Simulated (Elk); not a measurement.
## Magnetic state of SrMn2P2 from several starts

Aim: find out whether SrMn2P2 carries moments, and which collinear order costs least.

Main program and level: Elk 11.2.3 (patched build); PBE; all-electron APW+lo, Dirac cores, scalar-relativistic bands.

### 1. Set-up

The structure is trigonal, space group P-3m1 (No. 164). The conventional cell has a = 3.852 Å, b = 3.852 Å, c = 7.126 Å, α = 90.00°, β = 90.00°, γ = 120.00°. Nearest to Sr lie 6 P at 3.06 Å. Nearest to Mn lie 4 P at 2.27 to 2.32 Å. Nearest to P lie 4 Mn at 2.27 to 2.32 Å and 3 Sr at 3.06 Å. Farther neighbours are not listed.

As a file:

```cif
data_structure
_symmetry_space_group_name_H-M 'P-3m1'
_symmetry_Int_Tables_number 164
_cell_length_a 3.8517
_cell_length_b 3.8517
_cell_length_c 7.1257
_cell_angle_alpha 90.000
_cell_angle_beta 90.000
_cell_angle_gamma 120.000
_cell_volume 91.55
loop_
_atom_site_label
_atom_site_type_symbol
_atom_site_symmetry_multiplicity
_atom_site_Wyckoff_symbol
_atom_site_fract_x
_atom_site_fract_y
_atom_site_fract_z
_atom_site_occupancy
Sr1 Sr 1 a 0.00000 0.00000 0.00000 1
Mn1 Mn 2 d 0.66667 0.33333 0.38777 1
P1 P 2 d 0.66667 0.33333 0.70594 1
```

The cell comes from a database of computed structures and need not be the stable phase.

### 2. Run 1 (ferro ++)

Parallel moments need no larger cell; this start tests for a ferromagnetic state only.

The last three numbers of an atom's line are a seed field in its sphere. It points against the wanted moment and shrinks by the factor reducebf each loop.

Input file elk.in:

```
tasks
  0
  33
  73

xctype
  20

rgkmax
  7.0

nempty
  12

swidth
  0.002

reducebf
  0.5

epsengy
  1e-05

maxscl
  100

lmaxi
  3

spinpol
  .true.

sppath
  './'

avec
  7.27870795991 0.00000000000 0.00000000000
  -3.63935397995 6.30354600004 0.00000000000
  0.00000000000 0.00000000000 13.46571026337

atoms
  3
  'Sr.in'
  1
  0.0000000000 0.0000000000 0.0000000000   0.000000 0.000000 0.000000
  'Mn.in'
  2
  0.6666666700 0.3333333300 0.3877740000   0.000000 0.000000 -0.262500
  0.3333333300 0.6666666700 0.6122260000   0.000000 0.000000 -0.262500
  'P.in'
  2
  0.6666666700 0.3333333300 0.7059410000   0.000000 0.000000 0.000000
  0.3333333300 0.6666666700 0.2940590000   0.000000 0.000000 0.000000

ngridk
  8 8 4

plot3d
  0 0 0
  1 0 0
  0 1 0
  0 0 1
  20 20 36
```

Run with:

```sh
OMP_NUM_THREADS=2 elk
```

Numbers of over 12 decimals in the logs are rounded to 6 here.

The program printed:

```text
Warning(gndstate): core states of species 3 leak from the muffin-tin :   0.8762838811E-03

--- INFO.OUT ---
┌─────────────────────────┐
│ Elk code version 11.2.3 │
└─────────────────────────┘

All units are atomic (Hartree, Bohr, etc.)

┌─────────────────────────────────────────────────┐
│ Ground-state run starting from atomic densities │
└─────────────────────────────────────────────────┘

Lattice vectors :
   7.278707960       0.000000000       0.000000000
  -3.639353980       6.303546000       0.000000000
   0.000000000       0.000000000       13.46571026

Reciprocal lattice vectors :
  0.8632281089      0.4983849810      -0.000000000
   0.000000000      0.9967699620       0.000000000
   0.000000000      -0.000000000      0.4666063048

Unit cell volume      :    617.8292806
Brillouin zone volume :   0.4014866586

Muffin-tin inner radius fraction :   0.1000000000E-01

Nuclei treated as point charges

Species : 1 (Sr)
 parameters loaded from : Sr.in
 name : strontium
 nuclear charge    :   -38.00000000
 electronic charge :    38.00000000
 atomic mass :    159721.4892
 muffin-tin radius :    2.600000000
 number of radial points in muffin-tin :   1193
 inner part over the whole radius :   0.9909106339E-02
 number on inner part of muffin-tin    :    847
 approximate nuclear radius :   0.8067967193E-04
 number of mesh points to nuclear radius :    415
 atomic positions (lattice), magnetic fields (Cartesian) :
  1 :   0.00000000  0.00000000  0.00000000    0.00000000  0.00000000  0.00000000

Species : 2 (Mn)
 parameters loaded from : Mn.in
 name : manganese
 nuclear charge    :   -25.00000000
 electronic charge :    25.00000000
 atomic mass :    100145.9370
 muffin-tin radius :    2.209223289
 number of radial points in muffin-tin :    993
 inner part over the whole radius :   0.9885921301E-02
 number on inner part of muffin-tin    :    698
 approximate nuclear radius :   0.7074591925E-04
 number of mesh points to nuclear radius :    332
 atomic positions (lattice), magnetic fields (Cartesian) :
  1 :  -0.33333333  0.33333333  0.38777400    0.00000000  0.00000000 -0.26250000
  2 :   0.33333333 -0.33333333 -0.38777400    0.00000000  0.00000000 -0.26250000

Species : 3 (P)
 parameters loaded from : P.in
 name : phosphorus
 nuclear charge    :   -15.00000000
 electronic charge :    15.00000000
 atomic mass :    56461.71230
 muffin-tin radius :    2.025121348
 number of radial points in muffin-tin :    793
 inner part over the whole radius :   0.9854957698E-02
 number on inner part of muffin-tin    :    552
 approximate nuclear radius :   0.6081821256E-04
 number of mesh points to nuclear radius :    250
 atomic positions (lattice), magnetic fields (Cartesian) :
  1 :  -0.33333333  0.33333333 -0.29405900    0.00000000  0.00000000  0.00000000
  2 :   0.33333333 -0.33333333  0.29405900    0.00000000  0.00000000  0.00000000

Total number of atoms per unit cell :    5
Total muffin-tin volume :    233.5312778
 ratio of muffin-tin to unit cell volume :   0.3779867435

Spin treatment :
 spin-polarised
 global magnetic field (Cartesian) :    0.000000000       0.000000000       0.000000000
 collinear magnetisation in z-direction

Number of Bravais lattice symmetries :   24
Number of crystal symmetries         :   12
Crystal has inversion symmetry
Real symmetric eigensolver will be used

k-point grid :      8     8     4
k-point offset :    0.000000000       0.000000000       0.000000000
k-point set is reduced with full crystal symmetry group
Total number of k-points :       35

Muffin-tin radius times maximum |G+k| :    7.000000000
 using average radius
Maximum |G+k| for APW functions       :    3.162072684
Maximum (1/2)|G+k|²                   :    4.999351829
Maximum |G| for potential and density :    12.00000000
Constant for pseudocharge density :    8
 order of it for each species :   15  15  15
 order of it for pair densities of each species (exact exchange by exxq0 0: 15) :   13  10   7
Radial integration step length :    1

G-vector grid sizes :     28    28    54
Number of G-vectors :    17979

Maximum angular momentum used for
 APW functions            :    8
 outer part of muffin-tin :    6
 inner part of muffin-tin :    3

Total nuclear charge    :   -118.0000000
Total core charge       :    68.00000000
Total valence charge    :    50.00000000
Total excess charge     :    0.000000000
Total electronic charge :    118.0000000

Effective Wigner radius, rₛ :    1.077207305

Number of empty states         :     60
Total number of valence states :    172
Total number of core states    :     68

Third-order local-orbitals added for an l without core states : T
Total number of local-orbitals :     64

Exchange-correlation functional :     20     0     0
 Perdew-Burke-Ernzerhof, Phys. Rev. Lett. 77, 3865 (1996)
 gradient requirement :    1
 generalised gradient approximation (GGA)

Smearing type :    3
 Fermi-Dirac
Smearing width :   0.2000000000E-02
Effective electronic temperature (K) :    631.5500496

Mixing type :    3
 Broyden mixing, J. Phys. A: Math. Gen. 17, L317 (1984)

Kohn-Sham potential initialised from atomic data

┌──────────────────────────────┐
│ Self-consistent loop started │
└──────────────────────────────┘

┌─────────────────┐
│ Loop number : 1 │
└─────────────────┘

Energies :
 Fermi                       :     0.158963
 sum of occupied eigenvalues :     -3605.3752746728
 electron kinetic            :      6308.5216299077
 core electron kinetic       :      6006.1734594697
 Coulomb                     :     -12234.632031014
 Coulomb potential           :     -9566.2659320768
 nuclear-nuclear             :     -836.49162167541
 electron-nuclear            :     -13249.747937070
 Hartree                     :      1851.6075277317
 Madelung                    :     -7451.4990649757
 xc potential                :     -347.41709024903
 xc effective B-field        :    -0.196990
 external B-field            :      0.000000
 exchange                    :     -251.25266680086
 correlation                 :     -5.378928
 electron entropic           :    -0.10146108193100E-02
 total energy                :     -6182.7430108550
 (external B-field energy excluded from total)

Density of states at Fermi energy :    73.69458186
 (states/Hartree/unit cell)

Estimated indirect band gap :   0.4119303090E-03
 from k-point 10 to k-point 6
Estimated direct band gap   :   0.6112125342E-02
 at k-point 10

Charges :
 core                        :    68.00000000
 valence                     :    50.00000000
 interstitial                :    8.696467881
 muffin-tins (core leakage)
  species : 1 (Sr)
   atom 1                    :    35.91234990     (  0.2902403397E-04)
  species : 2 (Mn)
[...]
atom 2                    :    2.221849429
  species : 3 (P)
   atom 1                    :  -0.7431299493E-01
   atom 2                    :  -0.7431299493E-01
 total in muffin-tins        :    4.295831761
 total moment                :    4.454929752

┌─────────────────┐
│ Loop number : 2 │
└─────────────────┘

Energies :
 Fermi                       :     0.160762
 sum of occupied eigenvalues :     -3605.2368380202
 electron kinetic            :      6309.9654106851
 core electron kinetic       :      6005.9630722012
 Coulomb                     :     -12234.478153248
 Coulomb potential           :     -9566.5484418088
 nuclear-nuclear             :     -836.49162167541
 electron-nuclear            :     -13249.152940579
 Hartree                     :      1851.1664090061
 Madelung                    :     -7451.2039323441
 xc potential                :     -348.47796832153
 xc effective B-field        :    -0.196634
 external B-field            :      0.000000
 exchange                    :     -251.22976477142
 correlation                 :     -5.378844
 electron entropic           :    -0.10372059921004E-02
 total energy                :     -6181.1223882983
 (external B-field energy excluded from total)

Density of states at Fermi energy :    75.71559626
 (states/Hartree/unit cell)

Estimated indirect band gap :   0.4131878148E-03
 from k-point 8 to k-point 6
Estimated direct band gap   :   0.6392195327E-02
 at k-point 10

Charges :
 core                        :    68.00000000
 valence                     :    50.00000000
 interstitial                :    8.717699537
 muffin-tins (core leakage)
  species : 1 (Sr)
   atom 1                    :    35.91879873     (  0.2901070777E-04)
  species : 2 (Mn)
   atom 1                    :    23.67983762     ( -0.2199028106E-06)
   atom 2                    :    23.67983762     ( -0.2199028106E-06)
  species : 3 (P)
   atom 1                    :    13.00191324     (  0.8911297949E-03)
   atom 2                    :    13.00191324     (  0.8911297949E-03)
 total in muffin-tins        :    109.2823005
 total calculated charge     :    117.9979494
 total charge                :    118.0000000
 error                       :   0.2050604952E-02

Moments :
 interstitial                :   0.1596532516
 muffin-tins
  species : 1 (Sr)
   atom 1                    :   0.7219328590E-03
  species : 2 (Mn)
   atom 1                    :    2.219523603
   atom 2                    :    2.219523603
  species : 3 (P)
   atom 1                    :  -0.7432265747E-01
   atom 2                    :  -0.7432265747E-01
 total in muffin-tins        :    4.291123824
 total moment                :    4.450777076

RMS change in Kohn-Sham potential (target) :    4.051088780     (  0.1000000000E-05)
Absolute change in total energy (target)   :    1.620622557     (  0.1000000000E-04)

[... loops 3 to 23 left out ...]

┌──────────────────┐
│ Loop number : 24 │
└──────────────────┘

Energies :
 Fermi                       :     0.274953
 sum of occupied eigenvalues :     -3593.7904507765
 electron kinetic            :      6308.2120721769
 core electron kinetic       :      6005.4900989049
 Coulomb                     :     -12233.278376982
 Coulomb potential           :     -9569.0444709012
 nuclear-nuclear             :     -836.49162167541
 electron-nuclear            :     -13244.143816984
 Hartree                     :      1847.3570616782
 Madelung                    :     -7448.7561415309
 xc potential                :     -332.78381501765
 xc effective B-field        :    -0.174237
 external B-field            :      0.000000
 exchange                    :     -251.01205657326
 correlation                 :     -5.383041
 electron entropic           :    -0.12565097432373E-02
 total energy                :     -6181.4626593489
 (external B-field energy excluded from total)

Density of states at Fermi energy :    94.62470609
 (states/Hartree/unit cell)

Estimated indirect band gap :   0.1124689969E-02
 from k-point 8 to k-point 6
Estimated direct band gap   :   0.1328276404E-02
 at k-point 6

Charges :
 core                        :    68.00000000
 valence                     :    50.00000000
 interstitial                :    9.033967494
 muffin-tins (core leakage)
  species : 1 (Sr)
   atom 1                    :    36.04975687     (  0.2855359530E-04)
  species : 2 (Mn)
   atom 1                    :    23.53026818     ( -0.2199032902E-06)
   atom 2                    :    23.53026818     ( -0.2199032902E-06)
  species : 3 (P)
   atom 1                    :    12.92786964     (  0.8762838257E-03)
   atom 2                    :    12.92786964     (  0.8762838257E-03)
 total in muffin-tins        :    108.9660325
 total calculated charge     :    117.9979894
 total charge                :    118.0000000
 error                       :   0.2010551735E-02

Moments :
 interstitial                :   0.2021487494
 muffin-tins
  species : 1 (Sr)
   atom 1                    :   0.1445384159E-02
  species : 2 (Mn)
   atom 1                    :    2.069274028
   atom 2                    :    2.069274028
  species : 3 (P)
   atom 1                    :  -0.9169621135E-01
   atom 2                    :  -0.9169621135E-01
 total in muffin-tins        :    3.956601018
 total moment                :    4.158749767

RMS change in Kohn-Sham potential (target) :   0.1916997479E-06 (  0.1000000000E-05)
Absolute change in total energy (target)   :   0.7268517948E-05 (  0.1000000000E-04)

Convergence targets achieved

┌──────────────────┐
│ Loop number : 25 │
└──────────────────┘

Energies :
 Fermi                       :     0.274953
 sum of occupied eigenvalues :     -3593.7904436079
 electron kinetic            :      6308.2120762696
 core electron kinetic       :      6005.4900997515
 Coulomb                     :     -12233.278377564
 Coulomb potential           :     -9569.0444715726
 nuclear-nuclear             :     -836.49162167541
 electron-nuclear            :     -13244.143817296
 Hartree                     :      1847.3570614070
 Madelung                    :     -7448.7561417778
 xc potential                :     -332.78380924812
 xc effective B-field        :    -0.174239
 external B-field            :      0.000000
 exchange                    :     -251.01205787595
 correlation                 :     -5.383041
 electron entropic           :    -0.12564999175649E-02
 total energy                :     -6181.4626569896
 (external B-field energy excluded from total)

Density of states at Fermi energy :    94.62384118
 (states/Hartree/unit cell)

Estimated indirect band gap :   0.1125232220E-02
 from k-point 8 to k-point 6
Estimated direct band gap   :   0.1328828395E-02
 at k-point 6

Charges :
 core                        :    68.00000000
 valence                     :    50.00000000
 interstitial                :    9.033967560
 muffin-tins (core leakage)
  species : 1 (Sr)
   atom 1                    :    36.04975705     (  0.2855359563E-04)
  species : 2 (Mn)
   atom 1                    :    23.53026787     ( -0.2199037166E-06)
   atom 2                    :    23.53026787     ( -0.2199037166E-06)
  species : 3 (P)
   atom 1                    :    12.92786982     (  0.8762838811E-03)
   atom 2                    :    12.92786982     (  0.8762838811E-03)
 total in muffin-tins        :    108.9660324
 total calculated charge     :    117.9979894
 total charge                :    118.0000000
 error                       :   0.2010551891E-02

Moments :
 interstitial                :   0.2021531971
 muffin-tins
  species : 1 (Sr)
   atom 1                    :   0.1446042961E-02
  species : 2 (Mn)
   atom 1                    :    2.069286305
   atom 2                    :    2.069286305
  species : 3 (P)
   atom 1                    :  -0.9169728546E-01
   atom 2                    :  -0.9169728546E-01
 total in muffin-tins        :    3.956624081
 total moment                :    4.158777278

┌──────────────────────────────┐
│ Self-consistent loop stopped │
└──────────────────────────────┘

Warning : core states of species 3 leak from the muffin-tin :   0.8762838811E-03

Wrote STATE.OUT
```

Elapsed: 8.7 min, on 2 threads of Arm Neoverse V1, shared host; peak memory 0.29 GiB.

Spin moment in the muffin-tin sphere by atom:

| atom | spin moment in the muffin-tin sphere (μB) |
| --- | --- |
| Sr1 | 0.00 |
| Mn2 | 2.07 |
| Mn3 | 2.07 |
| P4 | -0.09 |
| P5 | -0.09 |

Numbers from this step:

```
density of states at the Fermi level : 3.477 states/eV/cell
moment between the spheres           : 0.2022 μB
magnetization                        : 4.159 μB
final state                          : ferromagnetic
```

After 25 cycles the largest moment stands at 2.07 μB.

[end of part 1 of 2]

[Logs and program files are shortened in this print: banners, set-up blocks, solver, clock and traceback lines can be left out without a mark of their own.]

[Logs are printed without paths, hosts, clocks, repeated set-up lines and the standing remarks that a program may print on its own settings, such as how far it seeks lower states.]

[Hosts, paths, dates, database ids (printed as entryN), source tags and the programs' standing remarks are cut or masked in the printed files.]

[Where a cell is said to come from a database of computed structures, the database is the Materials Project.]
